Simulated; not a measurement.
In doubt: one-shot GW on d or f shells is unsure, so the values of those runs are not to be relied on; masses and optical values from hybrid runs of this build are listed as unsure (in some of the runs), which bears on the screening that GW takes from such a start.

FeS2 (Pa-3), computed twice by G0W0.

The structure is cubic, space group Pa-3 (No. 205). The conventional cell has a = 5.418 Å, b = 5.418 Å, c = 5.418 Å, α = 90.00°, β = 90.00°, γ = 90.00°. Fe has 6 S at 2.26 Å nearest. S has 1 S at 2.16 Å and 3 Fe at 2.26 Å nearest. Farther neighbours and most contacts between anions are not listed.

```
Fe S
1.0
     5.41780    0.00000    0.00000
     0.00000    5.41780    0.00000
     0.00000    0.00000    5.41780
Fe S
4 8
Direct
  0.00000 0.00000 0.00000
  0.50000 0.00000 0.50000
  0.50000 0.50000 0.00000
  0.00000 0.50000 0.50000
  0.38482 0.38482 0.38482
  0.11518 0.61518 0.88482
  0.88482 0.11518 0.61518
  0.61518 0.88482 0.11518
  0.61518 0.61518 0.61518
  0.88482 0.38482 0.11518
  0.11518 0.88482 0.38482
  0.38482 0.11518 0.88482
```

The cell and positions come from the Crystallography Open Database and are kept as given unless a step says otherwise. PAW set soft_2, made with PBE.

The first (start PBE, 4×4×4 mesh, 872 empty bands, screening to 180 eV; 1 × NVIDIA H100 80GB HBM3 (shared by 6 runs) with 3 threads of AMD EPYC 7R13 (Zen 3), shared host) gave, on its mesh: starting gap 0.60 eV, G0W0 gap 0.04 eV, RPA ε∞ (mean) 19.91, 1.9 min.

**Question.** The second changes start from PBE to HSE06. What does it give?

It gave: starting gap 2.21 eV, G0W0 gap 1.04 eV, RPA ε∞ (mean) 8.56, 3.7 min. The G0W0 gap moves by +1.00 eV, +1.61 eV from the start and −0.60 eV from the correction.

Limits: not at the basis limit; no spin polarisation; d states lean on the start; coarse k mesh.

[Paths, hosts, dates, memory and timing lines, banners, echoed tables and standing remarks are left out of the program output.]

[Logs are printed without paths, hosts, clocks, repeated set-up lines and the standing remarks that a program may print on its own settings, such as how far it seeks lower states.]

[Runs of the session that timed out or met a known fault of the program may be left out.]

[Cells called generated may have been cut or substituted from an entry of the Crystallography Open Database or the Materials Project.]

[Hosts, paths, dates, database ids (printed as entryN), source tags and the programs' standing remarks are cut or masked in the printed files.]
